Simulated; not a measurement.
# The GaAs/GaP superlattice along [001]: levels across the interface, part 3 of 4

How do the two sides of the GaAs/GaP superlattice along [001] line up?

DFT, LDA, plane-wave PAW, default files, scalar-relativistic.

So far: The starting structure; Relaxation; Layer-resolved bands, DOS and potential.

**3. Layer-resolved bands, DOS and potential (continued)**

Shapes are the site's partial DOS without matrix elements, which overweights lines from ligand s bands. Table of intensity by emission energy less the core level's binding energy, zero at the valence-band maximum; read off at these points; 7 of 15 lines; values in % of the unpolarised maximum:

```
emission energy less the core level's binding energy (eV)  Ga K-beta valence  Ga K-beta valence, E along x  Ga K-beta valence, E along y  Ga K-beta valence, E along z  Ga L3-N1  As K-beta valence  As K-beta valence, E along x
                                                    -16.0               4.70                          4.68                          4.68                          4.76      2.18               2.89                          2.86
                                                    -15.0               6.86                          6.82                          6.82                          6.95      3.65               3.87                          3.82
                                                    -14.0               9.83                          9.76                          9.76                          9.97      6.32               4.15                          4.10
                                                    -13.0               17.0                          16.9                          16.9                          17.3      16.5               4.78                          4.72
                                                    -12.0               30.0                          29.7                          29.7                          30.5      30.8               6.15                          6.06
                                                    -11.0               41.1                          40.8                          40.8                          41.7      34.9               7.49                          7.36
                                                    -10.8               41.6                          41.4                          41.4                          42.2      33.1               7.72                          7.59
                                                    -10.7               41.6                          41.3                          41.3                          42.1      31.9               7.83                          7.70
                                                    -10.0               35.3                          35.2                          35.2                          35.5      20.1               8.86                          8.67
                                                     -9.0               22.0                          22.0                          22.0                          22.1      12.9               12.3                          11.9
                                                     -8.0               19.2                          19.2                          19.2                          19.3      24.6               21.0                          20.3
                                                     -7.0               26.0                          26.0                          26.0                          26.1      88.1               37.2                          36.1
                                                     -6.0               32.5                          32.4                          32.4                          32.6      72.6               45.5                          44.8
                                                     -5.0               44.5                          44.4                          44.4                          44.7      36.6               50.7                          50.2
                                                     -4.0               75.4                          75.2                          75.2                          75.8      25.5               70.7                          70.2
                                                     -3.0               98.3                          97.9                          97.9                          99.1      21.0               93.4                          92.8
                                                     -2.7              100.0                          99.5                          99.5                           101      19.0               97.6                          97.2
                                                     -2.0               92.2                          91.9                          91.9                          92.8      13.4               98.9                          99.5
                                                     -1.0               60.0                          60.1                          60.1                          59.7      6.54               77.7                          80.3
                                                      0.0               28.8                          29.1                          29.1                          28.2      2.70               43.4                          45.7
                                                      1.0               14.2                          14.3                          14.3                          13.9      1.60               21.5                          22.6
```

Shapes are the site's partial DOS without matrix elements, which overweights lines from ligand s bands. Emission peaks, by row:

| line | energy (eV) | height (%) |
| --- | --- | --- |
| Ga K-beta valence | -10.8 | 41.67 |
| Ga K-beta valence | -2.7 | 100 |
| Ga K-beta valence, E along x | -10.75 | 41.39 |
| Ga K-beta valence, E along x | -2.7 | 99.56 |
| Ga K-beta valence, E along y | -10.75 | 41.39 |
| Ga K-beta valence, E along y | -2.7 | 99.56 |
| Ga K-beta valence, E along z | -10.8 | 42.23 |
| Ga K-beta valence, E along z | -2.7 | 100.9 |
| Ga L3-N1 | -11.25 | 35.63 |
| Ga L3-N1 | -6.65 | 100 |
| As K-beta valence | -2.25 | 100 |
| As K-beta valence, E along x | -2.2 | 100.1 |
| As K-beta valence, E along y | -2.2 | 100.1 |
| As K-beta valence, E along z | -2.35 | 100 |
| As L3-N1 | -10.95 | 100 |
| As L3-N1 | -6.2 | 15.57 |
| P K-beta | -6.7 | 42.83 |
| P K-beta | -2.5 | 100 |
| P K-beta, E along x | -6.7 | 43.35 |
| P K-beta, E along x | -2.5 | 100.6 |
| P K-beta, E along y | -6.7 | 43.35 |
| P K-beta, E along y | -2.5 | 100.6 |
| P K-beta, E along z | -6.65 | 41.8 |
| P K-beta, E along z | -2.55 | 98.84 |
| P L2,3 | -15.1 | 10.27 |
| P L2,3 | -10.4 | 100 |
| P L2,3 | -6.45 | 16 |

Broadened DOS, unweighted empty DOS against E, zero at the valence-band maximum; read off at these points:

| E (eV) | broadened DOS, unweighted empty DOS (states/eV/cell) |
| --- | --- |
| -0.97 | 0 |
| -0.77 | 0 |
| -0.67 | 0 |
| -0.47 | 0 |
| -0.27 | 0 |
| -0.07 | 0 |
| 0.03 | 0 |
| 0.23 | 6.8e-5 |
| 0.43 | 0.00181 |
| 0.53 | 0.00712 |
| 0.73 | 0.0658 |
| 0.93 | 0.330 |
| 1.13 | 1.02 |
| 1.23 | 1.55 |
| 1.43 | 2.90 |
| 1.63 | 4.52 |
| 1.73 | 5.44 |
| 1.93 | 7.47 |
| 2.13 | 9.62 |
| 2.33 | 11.3 |
| 2.43 | 11.6 |
| 2.63 | 11.2 |

Recipe: projected DOS times atomic cross section and asymmetry factor (unpolarised light, 54.7° from the beam), occupied states only, Fermi edge at 300 K, a Lorentzian width of 0.2 eV growing by 0.05 eV per eV of binding energy, and a resolution of 0.45 eV. Curves are cut 10 eV under the photon energy, above any shell that the free atom's threshold puts out of reach, or at the lower edge of the window: 11.2 eV at 21.2 eV, 16.9 eV at 60 eV, 16.9 eV at 250 eV, 16.9 eV at 1486.7 eV and 16.9 eV at 5414.7 eV. Matrix elements of the solid and inelastic losses aren't modelled, nor non-dipole terms, which matter above 3 keV.

How the area divides among the shells (%):

```
shell  21.2 eV  60 eV  250 eV  1486.7 eV  5414.7 eV
Ga 4s      0.2    0.8     0.5        3.5       16.5
Ga 4p     17.1    0.3     0.4        2.2        4.6
Ga 3d      0.0   92.2    96.0       81.1       40.9
As 4s      0.1    0.7     0.5        3.6       17.6
As 4p     61.9    0.7     0.8        5.1       11.5
 P 3s      1.0    1.4     0.6        2.7        7.5
 P 3p     19.8    3.8     1.3        1.6        1.4
```

Cross sections used, in Mb an electron:

```csv
shell,21.2 eV,60 eV,250 eV,1486.7 eV,5414.7 eV
Ga 4s,0.0091,0.060,0.011,5.8e-4,4.1e-5
Ga 4p,0.35,0.013,0.0048,2.1e-4,6.6e-6
Ga 3d,-,0.76,0.25,0.0015,1.1e-5
As 4s,0.0061,0.085,0.017,9.1e-4,6.7e-5
As 4p,1.3,0.033,0.011,5.2e-4,1.8e-5
P 3s,0.075,0.18,0.023,7.5e-4,3.1e-5
P 3p,0.40,0.17,0.019,1.6e-4,2.0e-6
```

Regions along c: GaAs middle from 3.0 to 7.1 Å, GaP middle from 14.1 to 18.1 Å.

States with weight above 0.08 nearest the zero at M of the zone, within the window kept, -7.3 to 3.6 eV (levels that the program groups as degenerate share a row):

```
E (eV)  weight, total  weight, GaAs middle  weight, GaP middle
 -2.96           2.00                 0.47                0.26
  1.20           2.00                 0.37                0.35
  1.43           1.00                 0.15                0.16
  1.43           1.00                 0.21                0.21
  2.33           2.00                 0.33                0.21
  2.35           2.00                 0.39                0.54
  2.58           1.00                 0.12                0.12
  2.58           1.00                 0.28                0.26
  2.58           1.00                 0.06                0.06
  2.58           1.00                 0.29                0.28
```

States with weight above 0.08 nearest the zero at Γ of the zone, within the window kept, -7.3 to 3.6 eV (levels that the program groups as degenerate share a row):

```
E (eV)  weight, total  weight, GaAs middle  weight, GaP middle
 -1.79           2.00                 0.31                0.30
 -0.84           2.00                 0.34                0.70
 -0.72           2.00                 0.28                0.11
 -0.18           1.00                 0.18                0.18
  0.00           2.00                 0.60                0.15
  1.10           1.00                 0.17                0.20
  1.11           1.00                 0.00                0.45
  1.15           1.00                 0.05                0.38
  1.39           1.00                 0.15                0.07
  1.62           1.00                 0.08                0.06
```

The largest force component on a free atom is 0.003 eV/Å, so the atoms are at rest for these settings too.

**4. An end member: GaAs**

System of this step: GaAs. It takes space group I-4m2 (No. 119, tetragonal). Conventional cell: a = 3.854 Å, b = 3.854 Å, c = 5.877 Å, α = 90.00°, β = 90.00°, γ = 90.00°. Nearest to Ga lie 4 As at 2.42 Å. Nearest to As lie 4 Ga at 2.42 Å. Farther neighbours are not listed.

The pure end member fixes one end of the scale.

File input.yaml:

```yaml
crystal:
  lattice:
    - [3.8540855109, 0.0, 0.0]
    - [0.0, 3.8540855109, 0.0]
    - [0.0, 0.0, 5.87722]
  atoms:
    - { symbol: Ga, position: [0.0, 0.0, 0.0] }
    - { symbol: As, position: [0.5, 0.0, 0.25] }
    - { symbol: Ga, position: [0.5, 0.5, 0.5] }
    - { symbol: As, position: [0.0, 0.5, 0.75] }
kpoints:
  mp_grid: { grid: [8, 8, 6] }
scf:
  occupations: { method: fermi_dirac, width: 0.02 }
  n_extra_bands: 8
hamiltonian:
  xc: lda
  pseudopotentials: { kind: paw }
output:
  forces: true
  stress: true
  write_potential: true
  volumetric_format: []
  dos:
    projected: true
    de: 0.05
    e_range: [-30, 12]
    nscf_kmesh: { grid: [12, 12, 8] }
```

Started as:

```
> dft run input.yaml --threads 4 --pin off --max-ram 10240MiB --backend cpu --events-out ev --progress --plain --runs-dir out
```

Numbers of over 12 decimals in the logs are rounded to 6 here.

Log:

```text
[...]
Crystal: 4 atoms, lattice volume = 87.300 Å³
Basis set: ecut = 420 eV, 1739 PW (Γ)
Bands: 36, of which v1, the nominal top of the filled ones, is band 28 counted from 1 (27 counted from 0)
Symmetry: 16 space group operations
[...]
k-points: 60 of 384 (time reversal used)
[...]
SCF iter   1: F=—  HF=-16962.522276 eV  |F-HF|=—  |Δ(HF+E_count)|=         —  Δρ=5.02e-3  dr2=1.32e-2  ethr=1.77e-3  ⟨swp⟩=6.1  Hψ=7946  notcnv=0
[...]
SCF iter   7: F=-16962.516245 eV  HF=-16962.516245 eV  |F-HF|=7.71e-10  |Δ(HF+E_count)|=   6.35e-8  Δρ=1.61e-6  dr2=1.99e-9  ethr=1.79e-10  ⟨swp⟩=10.7  Hψ=12749  notcnv=0
SCF 1 converged in 7 iterations: F = -16962.516245 eV  dr2 = 1.99e-9
[...]
SCF converged after 7 iterations
Free energy (F): -16962.516245 eV
[...]
Internal energy: -16962.516245 eV  (E = F + TS)
E sigma→0 (E₀):  -16962.516245 eV
Entropy (-TS):   -0.000001 eV (-0.000 meV/atom)
Fermi energy:    8.685966 eV
[...]
--- Stress (GPa, compression-positive) ---
        2.345556       0.000000      -0.000000
        0.000000       2.345556      -0.000000
       -0.000000       0.000000      -3.267183
  P = ⅓ Tr σ = 0.4746 GPa (4.746 kbar)
--- Band table (eV; the first three rows and the last of 60) ---
  k-point 0: bands = [... 24 lower, 5.9075, 8.0109, 8.5115, 8.5115, 8.8420, 9.9850, 10.3804, 12.0107, ... 4 higher]
  k-point 1: bands = [... 24 lower, 6.0171, 6.8068, 8.1784, 8.1784, 10.0163, 10.0245, 10.5863, 11.8789, ... 4 higher]
  k-point 2: bands = [... 24 lower, 6.3399, 6.3399, 7.5105, 7.5105, 10.2261, 11.0793, 11.1483, 11.3384, ... 4 higher]
  k-point 59: bands = [... 24 lower, 4.6355, 4.6355, 4.8424, 4.8424, 12.4459, 12.4459, 12.5593, 12.5593, ... 4 higher]
```

Wall time 13 s (4 threads of Arm Neoverse V1, shared host); peak memory 0.52 GiB.

This step gave:

| Item | Value |
| --- | --- |
| free energy | -16962.5162 eV |
| Fermi energy | 8.686 eV |
| symmetry operations | 16 |
| pressure | 0.4746 GPa |
| gap on the k-mesh | 0.3306 eV |
| share of occupied states in no projected shell | 0.002 of the occupied states in the window |

Simulated valence spectra by photon energy, shown to 13 eV, since a deeper line would dwarf them at some energies; the 100 % can be that line's tail at the edge; this run's widths, added to any smearing of the DOS itself: Gaussian 0.6 eV, Lorentzian 0.1 eV. The intensity by binding energy, zero at the valence-band maximum; values in % of the maximum within 13 eV:

```
binding energy (eV)  21.2 eV  40.8 eV  1486.7 eV  5414.7 eV
               -1.0    0.602    0.790      0.504      0.244
               -0.5     1.13     1.32      0.839      0.411
                0.0     5.58     5.61       3.53       1.73
                0.5     23.1     22.6       14.2       7.03
                1.0     52.0     50.9       32.3       16.1
                1.5     80.8     79.4       50.8       25.7
                2.0     96.1     95.0       61.3       31.4
                2.5     99.7     99.9       65.1       34.2
                3.0     91.5     93.5       61.7       33.5
                3.5     76.0     79.7       53.5       30.1
                4.0     59.5     63.8       43.3       25.0
                4.5     21.4     27.3       19.9       13.8
                5.0     13.6     22.0       17.4       13.9
                5.5     17.2     29.1       23.2       19.0
                6.0     26.1     44.6       35.3       29.2
                6.5     50.0     84.8       66.5       55.0
                7.0     44.2     75.5       58.8       48.7
                7.5     7.41     13.5       10.3       8.37
                8.0     1.10     2.82       2.05       1.39
                8.5    0.543     2.11       1.49      0.908
                9.0    0.384     2.21       1.59      0.970
                9.5    0.341     2.84       2.19       1.50
               10.0    0.795     8.39       7.96       7.24
               10.5     5.34     54.2       56.3       56.1
               11.0     7.98     96.1       99.5       99.5
               11.5        -     75.7       76.9       76.3
               12.0        -     48.0       47.5       46.2
               12.5        -     33.4       31.6       29.6
```

(Part 3 of 4 ends here.)

[Logs are printed without paths, hosts, clocks, repeated set-up lines and the standing remarks that a program may print on its own settings, such as how far it seeks lower states.]

[Hosts, paths, dates, database ids (printed as entryN), source tags and the programs' standing remarks are cut or masked in the printed files.]

[Maps of the electrostatic potential energy from the program leave out the sawtooth potential of an applied field or a dipole correction, so their vacuum need not be flat; work functions include it.]
